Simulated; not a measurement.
# Do the potentials matter for GW? In2S3 (R-3c) at Γ

How far do the atomic datasets move the G0W0 levels of In2S3 (R-3c)?

Method: G0W0 on LDA, plane waves, several kinds of atomic data.

### 1. The structure

It takes space group R-3c (No. 167, trigonal). The conventional cell has a = 6.561 Å, b = 6.561 Å, c = 17.570 Å, α = 90.00°, β = 90.00°, γ = 120.00°. Nearest to In lie 6 S at 2.55 to 2.69 Å. Nearest to S lie 4 In at 2.55 to 2.69 Å. Farther neighbours and most contacts between anions are not listed.

Geometry: measured cell, ions relaxed with LDA. The runs that relaxed it are not among those shown.

### 2. PAW set soft_1 data

G0W0 replaces the xc potential by the self-energy, built once from these orbitals. Only a window of levels is corrected, while the sums run over the empty bands that the input names. This step takes PAW set soft_1 files.

This step: G0W0 on LDA, plane waves, PAW; PAW set soft_1.

Input file input.yaml:

```yaml
crystal:
  lattice:
    - [3.2805, 1.8939975581, 5.8566666667]
    - [-3.2805, 1.8939975581, 5.8566666667]
    - [0.0, -3.7879951162, 5.8566666667]
  atoms:
    - { symbol: In, position: [0.3553784726, 0.3553784726, 0.3553784726] }
    - { symbol: In, position: [0.1446215274, 0.1446215274, 0.1446215274] }
    - { symbol: In, position: [0.6446215274, 0.6446215274, 0.6446215274] }
    - { symbol: In, position: [0.8553784726, 0.8553784726, 0.8553784726] }
    - { symbol: S, position: [0.5468948785, 0.9531051215, 0.25] }
    - { symbol: S, position: [0.25, 0.5468948785, 0.9531051215] }
    - { symbol: S, position: [0.9531051215, 0.25, 0.5468948785] }
    - { symbol: S, position: [0.4531051215, 0.0468948785, 0.75] }
    - { symbol: S, position: [0.75, 0.4531051215, 0.0468948785] }
    - { symbol: S, position: [0.0468948785, 0.75, 0.4531051215] }
kpoints:
  mp_grid: { grid: [2, 2, 2] }
hamiltonian:
  xc: lda
  pseudopotentials: { kind: paw, paw: { folder: soft_1 }, xc_functional: pbe }
scf:
  occupations: { method: fixed }
gw:
  n_empty_bands: 910
  ecut_chi: 150.0
  qp_bands: [v6, c3]
  qp_kpoints: [[0, 0, 0]]
  screening: { model: contour_deformation }
```

Run with:

```sh
dft run input.yaml --threads 2 --pin off --max-ram 73728MiB --backend cuda --events-out ev --progress --plain --runs-dir out --devices 1 --max-vram 13GiB
```

Numbers of over 12 decimals in the logs are rounded to 6 here.

Output:

```text
GPUs: using 1 of 1 available (devices: 1).
Engine: dft, x86_64-unknown-linux-gnu
Pseudopotentials: kind: paw
Pseudopotential: In, paw, valence charge 13, recommended cutoff 420 eV (normal), soft_1/In.paw
Pseudopotential: S, paw, valence charge 6, recommended cutoff 420 eV (normal), soft_1/S.paw
Functional definition: SPW92
  exchange = slater_x
  correlation = pw_c
device memory: the entry about to start is reckoned to put 2.9 GiB on a device that reports 48.1 GiB free (of which the cap on the GPU budget leaves the run 13.0 GiB)
GPU FFT provider: cuFFT
GPU libraries: cuBLAS 13.8.2, cuFFT 12.4.0, cuSOLVER 12.3.4
Crystal: 10 atoms, lattice volume = 218.334 Å³
Basis set: ecut = 420 eV, 4243 PW (Γ)
Bands: 54, of which v1, the nominal top of the filled ones, is band 44 counted from 1 (43 counted from 0)
Symmetry: 12 space group operations
Space group: R-3c (ITA 167), of the structure as read, at distance tolerance 6.0e-5 Å
k-points: 4 of 8
Non-local potential: In, projectors of the file, l = 0: 2, l = 1: 2, l = 2: 2, l = 3: 1
Non-local potential: S, projectors of the file, l = 0: 2, l = 1: 2, l = 2: 1
PAW form: soft (Blöchl's): semilocal exchange-correlation on the pseudo side does not see the compensation charge
PAW frozen core: In, regenerated for the run's functional, and the local potential with it (the file was generated under x = pbe(κ = 0.804, μ = 0.219515), c = pbe(β = 0.066725))
PAW frozen core: S, regenerated for the run's functional, and the local potential with it (the file was generated under x = pbe(κ = 0.804, μ = 0.219515), c = pbe(β = 0.066725))
PAW one-centre angular grid: In, 590 points (default); XC on 64 Gauss nodes
PAW one-centre angular grid: S, 110 points (default); XC on 64 Gauss nodes
Initial density: superposition of atomic densities (chi_scale 0.1, normalization cell, long waves kept (reshape's long-wave potential 0.00 eV rms))
Initial wavefunctions: pseudopotential atomic-orbital guess
GPU buffer pool allocated for 110592 grid points (all kernels)
GPU transforms: local potential and band sums: pruned to the plane-wave sphere, on 48×48×48
Functional: x = slater, c = lda
SCF iter   1: F=—  HF=-27051.981477 eV  |F-HF|=—  |Δ(HF+E_count)|=         —  Δρ=2.95e-2  dr2=1.55e0  ethr=3.10e-3  ⟨swp⟩=5.2  Hψ=743  notcnv=0  defer=30
preconditioner: auto → Resta (q_TF=auto, 2.345 Å⁻¹)  ε∞=4.1  [insulator: Δε(μ)=0.699 eV  Ē_g=13.307 eV  n_scr=58 (ndim 8)  ℏωp=23.6 eV  f_vac=0.002  ε∞_Penn≈4.1]
SCF iter   2: F=—  HF=-27051.599092 eV  |F-HF|=—  |Δ(HF+E_count)|=   3.82e-1  Δρ=1.58e-2  dr2=3.85e-1  ethr=1.76e-3  ⟨swp⟩=2.0  Hψ=261  notcnv=0  defer=31
SCF iter   3: F=—  HF=-27051.491328 eV  |F-HF|=—  |Δ(HF+E_count)|=   1.08e-1  Δρ=2.07e-3  dr2=1.15e-2  ethr=4.38e-4  ⟨swp⟩=2.8  Hψ=285  notcnv=0  defer=32
SCF iter   4: F=—  HF=-27051.490015 eV  |F-HF|=—  |Δ(HF+E_count)|=   1.31e-3  Δρ=5.59e-4  dr2=1.03e-3  ethr=1.30e-5  ⟨swp⟩=2.0  Hψ=280  notcnv=0  defer=32
SCF iter   5: F=—  HF=-27051.490178 eV  |F-HF|=—  |Δ(HF+E_count)|=   1.63e-4  Δρ=1.73e-4  dr2=6.91e-5  ethr=1.17e-6  ⟨swp⟩=2.8  Hψ=394  notcnv=0  defer=32
SCF iter   6: F=—  HF=-27051.490190 eV  |F-HF|=—  |Δ(HF+E_count)|=   1.18e-5  Δρ=4.54e-5  dr2=5.24e-6  ethr=7.86e-8  ⟨swp⟩=2.0  Hψ=355  notcnv=0  defer=27
SCF iter   7: F=—  HF=-27051.490190 eV  |F-HF|=—  |Δ(HF+E_count)|=   3.66e-7  Δρ=1.11e-5  dr2=4.31e-7  ethr=5.95e-9  ⟨swp⟩=2.0  Hψ=371  notcnv=0  defer=26
SCF iter   8: F=-27051.490190 eV  HF=-27051.490190 eV  |F-HF|=3.54e-9  |Δ(HF+E_count)|=   3.24e-8  Δρ=2.50e-6  dr2=2.19e-8  ethr=1.14e-10  ⟨swp⟩=14.2  Hψ=952  notcnv=0
SCF 1 converged in 8 iterations: F = -27051.490190 eV  dr2 = 2.19e-8
[...]
device memory: the entry about to start is reckoned to put 3.6 GiB on a device that reports 47.4 GiB free (of which the cap on the GPU budget leaves the run 13.0 GiB)
NSCF: frozen V_eff on 4 k-points
[...]
device memory: the entry about to start is reckoned to put 5.2 GiB on a device that reports 47.4 GiB free (of which the cap on the GPU budget leaves the run 13.0 GiB)
NSCF: frozen V_eff on 4 k-points
G₀W₀ screening: q 1/4
[... further progress lines ...]
device memory: the entry about to start is reckoned to put 1.2 GiB on a device that reports 46.4 GiB free (of which the cap on the GPU budget leaves the run 13.0 GiB)
NSCF: frozen V_eff on 1 k-points
device memory: the entry about to start is reckoned to put 1.3 GiB on a device that reports 48.7 GiB free (of which the cap on the GPU budget leaves the run 13.0 GiB)
NSCF: frozen V_eff on 1 k-points
device memory: the entry about to start is reckoned to put 1.2 GiB on a device that reports 48.8 GiB free (of which the cap on the GPU budget leaves the run 13.0 GiB)
NSCF: frozen V_eff on 1 k-points
SCF converged after 8 iterations
Free energy (F): -27051.490190 eV
Harris-Foulkes:  -27051.490190 eV  (|F-HF|=3.54e-9)
Internal energy: -27051.490190 eV  (E = F + TS)
E sigma→0 (E₀):  -27051.490190 eV
Fermi energy:    6.747979 eV
--- Per-component energies (eV) ---
  E_band       = -169.879580
  E_kinetic    = 1518.470792
  E_local      = -5541.923033  (includes V_loc(G=0)·N_el)
  E_nonlocal   = 1538.368711
  E_hartree    = 2179.940013
  E_xc         = -1093.456404
  E_vxc        = -855.870862  (∫ρ·V_xc dr)
  E_paw        = -19747.963541  (= ΣΔE_a)
  E_vpaw       = -1188.808091  (= ΣTr[D̂ρ^β])
  E_aug_tail   = 0.000295  (compensation charges beyond the density's cutoff)
  E_ewald      = -5906.984348
  E_core_change = 2.057324  (= ΣΔE_core)
  E_smearing   = -0.000000  (= −TS)
  E_closure    = 0.000000  (closes the sum)
  Σ components = -27051.490190   (vs F -27051.490190, Δ=0.00e0)
--- Band table (eV) ---
  k-point 0: bands = [... 40 lower, 6.6370, 6.6370, 6.6817, 6.6817, 7.2324, 9.2394, 9.6459, 11.7704, ... 6 higher]
  k-point 1: bands = [... 40 lower, 5.9173, 5.9173, 6.7267, 6.7267, 9.0658, 9.0658, 9.9656, 9.9656, ... 6 higher]
  k-point 2: bands = [... 40 lower, 5.9960, 6.3072, 6.7009, 6.7480, 9.4602, 9.5641, 9.6168, 10.3731, ... 6 higher]
  k-point 3: bands = [... 40 lower, 6.6179, 6.6179, 6.6179, 6.6179, 8.9757, 8.9757, 10.2280, 10.2280, ... 6 higher]
--- G₀W₀: contour deformation, 8 samples at zero and on the imaginary axis and 1 off it, 8 q-points, 910 empty bands' worth ---
  eigenvalues of the whole cell's RPA ε∞ on this k-mesh (on a slab, of 1 + 4πα/V) = 30.4355, 50.6582, 50.6582; static W/v taken at q = 0 is 0.022867
    ik  band        ε_KS         Σx   Σc(E_QP)       V_xc       Z   E_QP_lin       E_QP  E_QP is
     0    39      6.3013   -18.2213     2.4480   -15.4145  0.6882     5.9303     5.9426  root
     0    40      6.3013   -18.2213     2.4480   -15.4145  0.6882     5.9303     5.9426  root
     0    41      6.6370   -19.1038     2.2022   -16.5573  0.6983     6.2826     6.2928  root
     0    42      6.6370   -19.1038     2.2022   -16.5573  0.6983     6.2826     6.2928  root
     0    43      6.6817   -18.3527     2.2433   -15.7742  0.6938     6.3367     6.3464  root
     0    44      6.6817   -18.3527     2.2433   -15.7742  0.6938     6.3367     6.3464  root
     0    45      7.2324   -11.9336    -4.2904   -16.5667  0.7350     7.5845     7.5751  root
     0    46      9.2394   -11.2998    -3.9141   -15.4251  0.7135     9.4535     9.4505  root
     0    47      9.6459    -8.7346    -4.5038   -13.5428  0.7328     9.9584     9.9502  root
```

Run time: 12 s. Hardware: 1 × NVIDIA H100 80GB HBM3 (shared by 6 runs) with 2 threads of AMD EPYC 7R13 (Zen 3), shared host; peak memory 1.7 GiB.

The column dr2 measures how far the density is from self-consistency, as an energy; F and HF (Harris–Foulkes) agree once it is small.

Numbers from this step:

```yaml
bands_summed: 954
rpa_eps_infinity_on_this_mesh_eigenvalues: 30.44, 50.66, 50.66
plane_waves_in_the_screening_matrix: 917
q_points_in_the_mesh: 8
least_direct_g0w0_gap_on_the_computed_points: 1.229 eV
```

### 3. Hard PAW data

This step: G0W0 on LDA, plane waves, PAW.

input.yaml: that of step 2 with these lines changed.

```diff
@@ -20,3 +20,3 @@
   xc: lda
-  pseudopotentials: { kind: paw, paw: { folder: soft_1 }, xc_functional: pbe }
+  pseudopotentials: { kind: paw, source: dft }
 scf:
```

Output:

```text
GPUs: using 1 of 1 available (devices: 1).
[...]
GPU FFT provider: cuFFT
GPU libraries: cuBLAS 13.8.2, cuFFT 12.4.0, cuSOLVER 12.3.4
Crystal: 10 atoms, lattice volume = 218.334 Å³
Basis set: ecut = 710 eV, 9367 PW (Γ)
Bands: 72, of which v1, the nominal top of the filled ones, is band 60 counted from 1 (59 counted from 0)
[... 1 set-up line left out ...]
[...]
k-points: 4 of 8
[...]
GPU buffer pool allocated for 373248 grid points (all kernels)
[...]
SCF iter   1: F=—  HF=-40528.677903 eV  |F-HF|=—  |Δ(HF+E_count)|=         —  Δρ=3.48e-2  dr2=1.64e0  ethr=3.10e-3  ⟨swp⟩=5.0  Hψ=904  notcnv=0  defer=38
[...]
SCF iter   8: F=-40528.194004 eV  HF=-40528.194004 eV  |F-HF|=3.70e-9  |Δ(HF+E_count)|=   9.82e-8  Δρ=3.55e-6  dr2=2.83e-8  ethr=8.33e-11  ⟨swp⟩=13.5  Hψ=1273  notcnv=0
SCF 1 converged in 8 iterations: F = -40528.194004 eV  dr2 = 2.83e-8
[...]
NSCF: frozen V_eff on 4 k-points
[...]
G₀W₀ screening: q 1/4
[... further progress lines ...]
[...]
SCF converged after 8 iterations
Free energy (F): -40528.194004 eV
[...]
Internal energy: -40528.194004 eV  (E = F + TS)
E sigma→0 (E₀):  -40528.194004 eV
Fermi energy:    7.670910 eV
[...]
--- Band table (eV) ---
  k-point 0: bands = [... 56 lower, 7.5594, 7.5594, 7.6041, 7.6041, 8.1569, 10.1631, 10.5689, 12.6935, ... 8 higher]
  k-point 1: bands = [... 56 lower, 6.8399, 6.8399, 7.6494, 7.6494, 9.9891, 9.9891, 10.8891, 10.8891, ... 8 higher]
  k-point 2: bands = [... 56 lower, 6.9187, 7.2293, 7.6235, 7.6709, 10.3834, 10.4875, 10.5396, 11.2962, ... 8 higher]
  k-point 3: bands = [... 56 lower, 7.5404, 7.5404, 7.5404, 7.5404, 9.8988, 9.8988, 11.1520, 11.1520, ... 8 higher]
[...]
bands read: the sum over 970 bands ends inside a degenerate multiplet in 1 slot, whose members it reads at an even weight; the widest, k=3: bands 969 to 972 (counted from 1) at 2/4 each
[...]
0    55      7.2243   -18.2232     2.4616   -15.4203  0.6877     6.8726     6.8829  root
     0    56      7.2243   -18.2232     2.4616   -15.4203  0.6877     6.8726     6.8829  root
     0    57      7.5594   -19.1072     2.2246   -16.5659  0.6986     7.2346     7.2427  root
     0    58      7.5594   -19.1072     2.2246   -16.5659  0.6986     7.2346     7.2427  root
     0    59      7.6041   -18.3559     2.2566   -15.7804  0.6941     7.2769     7.2853  root
     0    60      7.6041   -18.3559     2.2566   -15.7804  0.6941     7.2769     7.2853  root
     0    61      8.1569   -11.9628    -4.2476   -16.5926  0.7351     8.5517     8.5391  root
     0    62     10.1631   -11.3087    -3.8946   -15.4369  0.7137    10.4005    10.3967  root
     0    63     10.5689    -8.7480    -4.4909   -13.5561  0.7330    10.8951    10.8861  root
```

Wall time 13 s (1 × NVIDIA H100 80GB HBM3 (shared by 6 runs) with 2 threads); peak memory 2.3 GiB.

This step gave:

```
bands summed                                 : 970
RPA ε∞ on this mesh (eigenvalues)            : 30.28, 50.24, 50.24
plane waves in the screening matrix          : 917
q-points in the mesh                         : 8
least direct G0W0 gap on the computed points : 1.254 eV
```

### 4. Norm-conserving data

This step: G0W0 on LDA, plane waves, norm-conserving pseudopotentials.

input.yaml: that of step 3 with these lines changed.

```diff
@@ -20,3 +20,3 @@
   xc: lda
-  pseudopotentials: { kind: paw, source: dft }
+  pseudopotentials: { kind: nc }
 scf:
```

Output:

```text
GPUs: using 1 of 1 available (devices: 1).
[...]
GPU FFT provider: cuFFT
GPU libraries: cuBLAS 13.8.2, cuFFT 12.4.0, cuSOLVER 12.3.4
Crystal: 10 atoms, lattice volume = 218.334 Å³
Basis set: ecut = 952.398519 eV, 14603 PW (Γ)
Bands: 54, of which v1, the nominal top of the filled ones, is band 44 counted from 1 (43 counted from 0)
[... 1 set-up line left out ...]
[...]
k-points: 4 of 8
[...]
0    42      6.7537   -19.1406     2.2094   -16.5953  0.6976     6.4078     6.4177  root
     0    43      6.8053   -18.3871     2.2524   -15.8141  0.6931     6.4759     6.4848  root
     0    44      6.8053   -18.3871     2.2524   -15.8141  0.6931     6.4759     6.4848  root
     0    45      7.3397   -12.0069    -4.2333   -16.6527  0.7349     7.7691     7.7522  root
     0    46      9.3537   -11.3479    -3.8847   -15.4819  0.7129     9.6076     9.6030  root
     0    47      9.7677    -8.7953    -4.4836   -13.6116  0.7303    10.1099    10.1003  root
[key lines of the parts left out:]
SCF converged after 8 iterations
Free energy (F): -9021.775854 eV
Fermi energy:    6.866536 eV
```

Elapsed: 15 s, on 1 × NVIDIA H100 80GB HBM3 (shared by 6 runs) with 2 threads; peak memory 2.7 GiB.

This step gave:

* bands summed: 954
* RPA ε∞ on this mesh (eigenvalues): 31.49, 54.21, 54.21
* plane waves in the screening matrix: 917
* least direct G0W0 gap on the computed points: 1.267 eV

### 5. All-electron data

This step: G0W0 on LDA, plane waves, all-electron datasets made for the crystal.

input.yaml: that of step 4 with these lines changed.

```diff
@@ -20,3 +20,3 @@
   xc: lda
-  pseudopotentials: { kind: nc }
+  pseudopotentials: { kind: all_electron }
 scf:
```

Output:

```text
GPUs: using 1 of 1 available (devices: 1).
[...]
GPU FFT provider: cuFFT
GPU libraries: cuBLAS 13.8.2, cuFFT 12.4.0, cuSOLVER 12.3.4
Crystal: 10 atoms, lattice volume = 218.334 Å³
Basis set: ecut = 2805 eV, 73581 PW (Γ)
Bands: 176, of which v1, the nominal top of the filled ones, is band 146 counted from 1 (145 counted from 0)
[... 1 set-up line left out ...]
[...]
k-points: 4 of 8
[...]
0   144     10.7755   -19.1359     2.2022   -16.5978  0.6993    10.4299    10.4396  root
     0   145     10.8194   -18.3848     2.2343   -15.8124  0.6948    10.4713    10.4813  root
     0   146     10.8194   -18.3848     2.2343   -15.8124  0.6948    10.4713    10.4813  root
     0   147     11.3727   -11.9962    -4.2698   -16.6287  0.7359    11.7465    11.7353  root
     0   148     13.3783   -11.3337    -3.9130   -15.4653  0.7142    13.6002    13.5969  root
     0   149     13.7846    -8.7650    -4.5061   -13.5765  0.7335    14.0983    14.0899  root
[key lines of the parts left out:]
SCF converged after 8 iterations
Free energy (F): -704608.609490 eV
Fermi energy:    10.886409 eV
```

Wall time 2.3 min (1 × NVIDIA H100 80GB HBM3 (shared by 6 runs) with 2 threads); peak memory 9.1 GiB; 2.4 min of CPU time.

This step gave:

```yaml
bands_summed: 1056
rpa_eps_infinity_on_this_mesh_eigenvalues: 30.28, 50.18, 50.18
plane_waves_in_the_screening_matrix: 917
least_direct_g0w0_gap_on_the_computed_points: 1.254 eV
```

### 6. The levels at Γ

LDA levels at Γ, in eV from the top filled level at Γ, which need not be the valence top:

| band | PAW set soft_1 | hard PAW | norm-conserving | all-electron |
| --- | --- | --- | --- | --- |
| v6 | -0.380 | -0.380 | -0.383 | -0.380 |
| v5 | -0.380 | -0.380 | -0.383 | -0.380 |
| v4 | -0.045 | -0.045 | -0.052 | -0.044 |
| v3 | -0.045 | -0.045 | -0.052 | -0.044 |
| v2 | 0.000 | 0.000 | 0.000 | 0.000 |
| v1 | 0.000 | 0.000 | 0.000 | 0.000 |
| c1 | 0.551 | 0.553 | 0.534 | 0.553 |
| c2 | 2.558 | 2.559 | 2.548 | 2.559 |
| c3 | 2.964 | 2.965 | 2.962 | 2.965 |

G0W0 levels at Γ, in eV from the top filled level at Γ, which need not be the valence top:

| band | PAW set soft_1 | hard PAW | norm-conserving | all-electron |
| --- | --- | --- | --- | --- |
| v6 | -0.404 | -0.402 | -0.409 | -0.401 |
| v5 | -0.404 | -0.402 | -0.409 | -0.401 |
| v4 | -0.054 | -0.043 | -0.067 | -0.042 |
| v3 | -0.054 | -0.043 | -0.067 | -0.042 |
| v2 | 0.000 | 0.000 | 0.000 | 0.000 |
| v1 | 0.000 | 0.000 | 0.000 | 0.000 |
| c1 | 1.229 | 1.254 | 1.267 | 1.254 |
| c2 | 3.104 | 3.111 | 3.118 | 3.116 |
| c3 | 3.604 | 3.601 | 3.616 | 3.609 |

Times are wall times on 1 × NVIDIA H100 80GB HBM3 (shared by 6 runs) with 2 threads of AMD EPYC 7R13 (Zen 3), shared host, good to a factor of about two.

| data | cutoff (eV) | plane waves | electrons | time | host memory (GiB) |
| --- | --- | --- | --- | --- | --- |
| PAW set soft_1 | 420 | 4243 | 88.0 | 12 s | 1.7 |
| hard PAW | 710 | 9367 | 120.0 | 13 s | 2.3 |
| norm-conserving | 952 | 14603 | 88.0 | 15 s | 2.7 |
| all-electron | 2805 | 73581 | 292.0 | 2.3 min | 9.1 |

### 7. Summary of results

```
PAW set soft_1  : direct gap at Γ 1.23 eV (start 0.55 eV)
hard PAW        : direct gap at Γ 1.25 eV (start 0.55 eV)
norm-conserving : direct gap at Γ 1.27 eV (start 0.53 eV)
all-electron    : direct gap at Γ 1.25 eV (start 0.55 eV)
settings        : 2×2×2 mesh, 910 empty bands, screening to 150 eV
```

**Reading.** Against the all-electron run, the direct G0W0 gap at Γ differs by −0.03 eV (PAW set soft_1), −0.0002 eV (hard PAW) and +0.01 eV (norm-conserving), and the starting gap by −0.003, −0.0005 and −0.02 eV. The largest difference in any level is −0.03 eV, for v4 on norm-conserving data. All runs share mesh, empty bands and screening cutoff, which are modest; harder data converge more slowly in bands, so part of the differences is basis error. The RPA ε∞ on this mesh reaches over 25; with a narrow direct gap a coarse mesh can overstate it, and the correction is then too small. The many-body steps are scalar-relativistic: spin-orbit coupling is not in them.

[Paths, hosts, dates, memory and timing lines, banners, echoed tables and standing remarks are left out of the program output.]

[Logs are printed without paths, hosts, clocks, repeated set-up lines and the standing remarks that a program may print on its own settings, such as how far it seeks lower states.]

[Runs of the session that timed out or met a known fault of the program may be left out.]

[Cells called generated may have been cut or substituted from an entry of the Crystallography Open Database or the Materials Project.]

[Hosts, paths, dates, database ids (printed as entryN), source tags and the programs' standing remarks are cut or masked in the printed files.]
